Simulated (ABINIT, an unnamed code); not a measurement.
## RbBr: heat capacity C_V against temperature, fitted and tested on a withheld row

System: RbBr, 1 Rb and 1 Br in the cell, space group Pm-3m. Cell as run: a = 3.968, b = 3.968, c = 3.968 Å, angles 90.0, 90.0, 90.0°, 2 atoms.

Method: DFT LDA, scalar-relativistic, plane waves, PseudoDojo norm-conserving pseudopotentials (ABINIT 10.8.3). Settings shared by all rows: cutoff 18 Ha, 6×6×6 k-mesh, nonlocal form spherical harmonics, fixed occupations, 2×2×2 q-mesh, DOS mesh 11×11×11. Electron-phonon coupling alone, on the mass shell and without the expansion of the lattice, changes the 4.11 eV Kohn-Sham gap of RbBr (Pm-3m) by -65 meV at 0 K and by -273 meV at 300 K, in the last sum; the other sums gave -13, -37 and -47 meV at 0 K, so the value is not converged. The base run prints -1.0 GPa, mostly the error of a finite basis; the relaxation, with a smoothed cutoff, had brought the cell to rest. The cutoff lies under the value recommended for these files.

Harmonic thermodynamic functions per atom, summed over the density of states scaled to three modes an atom; melting is ignored.

The table, with one value held back:

| temperature (K) | heat capacity C_V (J/mol-atom/K) |
| --- | --- |
| 0 | 0.00 |
| 50 | 16.97 |
| 100 | 22.50 |
| 200 | 24.30 |
| 300 | ? |
| 400 | 24.78 |
| 500 | 24.84 |
| 600 | 24.87 |
| 700 | 24.89 |
| 800 | 24.90 |
| 900 | 24.91 |
| 1000 | 24.92 |

**Question.** What heat capacity C_V should the row at temperature = 300 K hold? Fit a suitable law to the other rows.

**Law.** At high temperature the harmonic heat capacity approaches 3R as C_V = 3R (1 − Θ²/20T² + b/T⁴), a parabola in 1/T², with Θ the second-moment Debye temperature. Only rows above 0.85 × 3R are used. In symbols, C_V = c0 + c1 w + c2 w², w = 10⁴/T², with heat capacity C_V in J/mol-atom/K.

**Fit.** Least squares on 9 rows gives c0 = 24.9432, c1 = -2.6162 and c2 = 0.17306.

| temperature (K) | w | computed | fit | computed − fit |
| --- | --- | --- | --- | --- |
| 100 | 1 | 22.50 | 22.500 | 0.000 |
| 200 | 0.25 | 24.30 | 24.300 | 0.000 |
| 400 | 0.0625 | 24.78 | 24.780 | 0.000 |
| 500 | 0.04 | 24.84 | 24.839 | 0.001 |
| 600 | 0.027778 | 24.87 | 24.871 | -0.001 |
| 700 | 0.020408 | 24.89 | 24.890 | 0.000 |
| 800 | 0.015625 | 24.90 | 24.902 | -0.002 |
| 900 | 0.012346 | 24.91 | 24.911 | -0.001 |
| 1000 | 0.01 | 24.92 | 24.917 | 0.003 |

The intercept, 24.94, stands against 3R = 24.94 J/(mol K). From the linear term, Θ = √(−20 × 10⁴ c1 / c0) = 145 K.

**Prediction.** At temperature = 300 K, w = 0.11111, so the law predicts 24.655 J/mol-atom/K. The computed value is 24.65 J/mol-atom/K, within one unit of its last digit of the prediction. The row lies between fitted rows, so this is an interpolation. The miss is of the size of the rounding of the printed values.

Measured cost of this study's runs, whether or not they are used above (ABINIT, LDA, RbBr, 2 atoms, k-mesh 6×6×6, cutoff 18 Ha), on shared hosts:

| run | q-mesh | hardware | wall time |
| --- | --- | --- | --- |
| single point | – | 2 MPI ranks of Arm Neoverse N1 | 10 s |
| phonons by linear response | 2×2×2 | 2 MPI ranks of Arm Neoverse N1 | 5.8 min |
| phonon density of states | 2×2×2 | 1 thread of Arm Neoverse N1 | 2 s |

Each time is that of one step. Some steps read the files of earlier runs, which need not all be listed here.

[Hosts, paths, dates, database ids (printed as entryN), source tags and the programs' standing remarks are cut or masked in the printed files.]
